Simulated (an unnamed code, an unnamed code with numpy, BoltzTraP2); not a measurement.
# Strain and the band edges of AgI, part 2 of 2

Wanted: volume and shear deformation potentials of AgI, with elastic constants from the same runs. The cell was relaxed beforehand at this level; its volume lies 5.7 % under that of the starting entry.

unnamed code; DFT LDA, scalar-relativistic, plane waves, PAW.

So far. Step 6 (Strained cell: along z, +0.5 %): At this level the gap is 1.05 eV on the k-mesh of the self-consistent run, which can miss the band edges. Step 7 (Strained cell: along z, -0.5 %): The run ends at a pressure of 0.23 GPa.

The database entry behind the starting cell differs from later determinations by our own check (about 0.3 % short), so it need not match the best structure at ambient conditions.

### Step 8. Strained cell: shear along [111], +0.5 %

A shear along [111] gives the trigonal potential and C44. The ions follow it, since the sublattices can shift against each other.

The cell differs from the one that the last finished run ended in (a 4.478 → 4.511 Å, b 4.478 → 4.511 Å, c 4.489 → 4.511 Å, α 59.9 → 59.3°, β 59.9 → 59.3°, γ 60.2 → 59.3°).

input.yaml

```yaml
crystal:
  lattice:
    - [0.0317401173, 3.1898817845, 3.1898817845]
    - [3.1898817845, 0.0317401173, 3.1898817845]
    - [3.1898817845, 3.1898817845, 0.0317401173]
  atoms:
    - { symbol: Ag, position: [0.0, 0.0, 0.0] }
    - { symbol: I, position: [0.75, 0.75, 0.75] }
kpoints:
  mp_grid: { grid: [6, 6, 6] }
hamiltonian:
  xc: lda
scf:
  occupations: { method: gaussian, width: 0.01 }
  n_extra_bands: 8
output:
  forces: true
  stress: true
  eigenvalues: true
  eigenstates: { kpoints: [[0.0, 0.0, 0.0], [0.0, 0.0, 0.0]] }
  write_potential: true
  volumetric_format: npy
relax:
  adjacent_minimum: "off"
  f_tol: 0.002
  max_steps: 30
```

The run is started by

```sh
$ dft run input.yaml --threads 2 --pin off --max-ram 5120MiB --backend cpu --events-out ev --progress --plain --runs-dir out
```

Numbers of over 12 decimals in the logs are rounded to 6 here.

The log of the run:

```text
[...]
k-point 31: bands = [... 14 lower, 4.1431, 4.2618, 6.7091, 6.7091, 10.1363, 13.6779, 13.6779, 14.5726, ... 4 higher]
--- Relaxed structure (3 steps of the walk, 3 accepted, 0 SCFs on fresh bases) ---
  F+E_penalty+E_count = -14814.30650341 eV   max|allowed force component| = 6.588e-4 eV/Å
  atoms:
    - { symbol: Ag, position: [-0.00138028, -0.00138028, -0.00138028] }
    - { symbol: I, position: [0.751380, 0.751380, 0.751380] }
[key lines of the parts left out:]
SCF converged after 3 iterations
Free energy (F): -14814.306503 eV
Fermi energy:    8.069385 eV
P = ⅓ Tr σ = 0.0106 GPa (0.106 kbar)
```

The job ended after 7 s (2 threads of Arm Neoverse V2, shared host; peak memory 0.37 GiB; 14 s of CPU time).

From the run's Fermi level; bands 1 to 18 are filled. Levels at the listed points:

| k1 | k2 | k3 | band 16 (eV) | band 17 (eV) | band 18 (eV) | band 19 (eV) | band 20 (eV) | band 21 (eV) |
| --- | --- | --- | --- | --- | --- | --- | --- | --- |
| 0 | 0 | 0 | -0.5429 | -0.5254 | -0.5254 | 0.5254 | 4.904 | 5.067 |
| 0 | 0 | 0 | -0.5429 | -0.5254 | -0.5254 | 0.5254 | 4.904 | 5.067 |

The relaxation ends 0.7 meV an atom lower, with a largest force component of 6.6e-4 eV/Å.

### Step 9. Strained cell: shear along [111], -0.5 %

The same strain reversed: the difference of the two runs gives the linear term.

The cell differs from the one that the last finished run ended in (a 4.511 → 4.466 Å, b 4.511 → 4.466 Å, c 4.511 → 4.466 Å, α 59.3 → 60.7°, β 59.3 → 60.7°, γ 59.3 → 60.7°).

input.yaml, the sections that differ from step 8:

```yaml
crystal:
  lattice:
    - [-0.0317401173, 3.1581416673, 3.1581416673]
    - [3.1581416673, -0.0317401173, 3.1581416673]
    - [3.1581416673, 3.1581416673, -0.0317401173]
  atoms:
    - { symbol: Ag, position: [0.0, 0.0, 0.0] }
    - { symbol: I, position: [0.75, 0.75, 0.75] }
# kpoints, hamiltonian, scf, output, relax: as in step 8
```

The log of the run:

```text
[...]
Crystal: 2 atoms, lattice volume = 63.947 Å³
Basis set: ecut = 420 eV, 1243 PW (Γ)
Bands: 26, of which v1, the nominal top of the filled ones, is band 18 counted from 1 (17 counted from 0)
Symmetry: 6 space group operations
[...]
k-points: 32 of 216 (time reversal used)
[...]
k-point 31: bands = [... 14 lower, 4.1555, 4.3067, 6.6997, 6.6997, 9.9690, 13.5271, 13.5271, 14.6289, ... 4 higher]
--- Relaxed structure (3 steps of the walk, 3 accepted, 0 SCFs on fresh bases) ---
  F+E_penalty+E_count = -14814.30649813 eV   max|allowed force component| = 7.443e-4 eV/Å
  atoms:
    - { symbol: Ag, position: [0.00137994, 0.00137994, 0.00137994] }
    - { symbol: I, position: [0.748620, 0.748620, 0.748620] }
[key lines of the parts left out:]
SCF converged after 3 iterations
Free energy (F): -14814.306498 eV
Fermi energy:    8.070554 eV
P = ⅓ Tr σ = 0.0110 GPa (0.110 kbar)
```

Wall time 7.4 s (2 threads); peak memory 0.36 GiB; 14 s of CPU time.

From the run's Fermi level; bands 1 to 18 are filled. Levels at the listed points:

| k1 | k2 | k3 | band 16 (eV) | band 17 (eV) | band 18 (eV) | band 19 (eV) | band 20 (eV) | band 21 (eV) |
| --- | --- | --- | --- | --- | --- | --- | --- | --- |
| 0 | 0 | 0 | -0.5364 | -0.5364 | -0.5243 | 0.5243 | 4.954 | 4.954 |
| 0 | 0 | 0 | -0.5364 | -0.5364 | -0.5243 | 0.5243 | 4.954 | 4.954 |

The relaxation ends 0.7 meV an atom lower, with a largest force component of 7.4e-4 eV/Å.

### Step 10. Deformation potentials

Levels of different cells share no zero. Differences between bands need none; single edges are taken against the potential at the nuclei and a deep semicore band.

This step: DFT LDA, scalar-relativistic, plane waves, PAW (unnamed code with numpy post-processing).

This step gave:

```
bulk modulus                            : 41.5 GPa
conduction volume potential             : -4.759 eV, from the deepest semicore band
valence volume potential                : -4.662 eV, from the deepest semicore band
C11                                     : 46.5 GPa
C12                                     : 38.9 GPa
C44                                     : 10.8 GPa
shear deformation potential b           : -0.678 eV (Bir-Pikus, valence band at Γ)
shear deformation potential d           : -0.568 eV (Bir-Pikus, valence band at Γ)
effective acoustic potentials           : 4.76, 5.05 eV, electrons and holes, as the scattering model takes them: the volume part, with a shear part where a uniaxial potential or b and d were obtained; below cubic symmetry the r.m.s. over the strain directions that were run, each counted once
volume deformation potential of the gap : -0.096 eV, dE_gap/dlnV
pressure coefficient of the gap         : 2.3 meV/GPa
```

Central differences at +-0.005; hydro per unit volume strain; trig: xy = yz = xz; mean over a degenerate set; potential at the nuclei: smooth potential under a Gaussian of 0.2 Å, mean over atoms; neither reference gives absolute potentials. Deformation, by row:

| strain | band | point | kx (Å⁻¹) | ky (Å⁻¹) | kz (Å⁻¹) | dE/d(strain), from the electrostatic potential at the nuclei (eV) | the same from the deepest semicore band (eV) | lowest branch less the mean (eV) | highest branch less the mean (eV) |
| --- | --- | --- | --- | --- | --- | --- | --- | --- | --- |
| hydro | conduction | Γ | 0 | 0 | 0 | -4.198 | -4.759 | - | - |
| hydro | valence | Γ | 0 | 0 | 0 | -4.102 | -4.662 | 0 | 0 |
| zz | conduction | Γ | 0 | 0 | 0 | -4.19 | -4.75 | - | - |
| zz | valence | Γ | 0 | 0 | 0 | -4.096 | -4.656 | -1.356 | 0.678 |
| trig | conduction | Γ | 0 | 0 | 0 | -0.012 | -0.009 | - | - |
| trig | valence | Γ | 0 | 0 | 0 | -0.007 | -0.003 | -1.967 | 0.984 |

One per cent more volume, by uniform scaling, moves the gap of 1.06 eV by -1 meV.

### Step 11. What came out

```json
{
 "bulk modulus": "41.5 GPa",
 "conduction volume potential": "-4.759 eV, from the deepest semicore band",
 "valence volume potential": "-4.662 eV, from the deepest semicore band",
 "C11": "46.5 GPa",
 "C12": "38.9 GPa",
 "C44": "10.8 GPa",
 "shear deformation potential b": "-0.678 eV (Bir-Pikus, valence band at Γ)",
 "shear deformation potential d": "-0.568 eV (Bir-Pikus, valence band at Γ)",
 "effective acoustic potentials": "4.76, 5.05 eV, electrons and holes, as the scattering model takes them: the volume part, with a shear part where a uniaxial potential or b and d were obtained; below cubic symmetry the r.m.s. over the strain directions that were run, each counted once",
 "volume deformation potential of the gap": "-0.096 eV, dE_gap/dlnV",
 "pressure coefficient of the gap": "2.3 meV/GPa"
}
```

**Reading.** The gap changes by -0.10 eV per unit of uniform volume strain, and by 2 meV per GPa of hydrostatic pressure. The gap hardly moves with uniform scaling of the cell. Differences between bands need no reference. Shifts of a single edge depend on the reference, and neither one used here is absolute. Spin–orbit coupling is left out, which can shift and split bands of the heavier elements.

[Launcher and loader lines and one remark on files are left out of these logs.]

[Logs are printed without paths, hosts, clocks, repeated set-up lines and the standing remarks that a program may print on its own settings, such as how far it seeks lower states.]

[Hosts, paths, dates, database ids (printed as entryN), source tags and the programs' standing remarks are cut or masked in the printed files.]
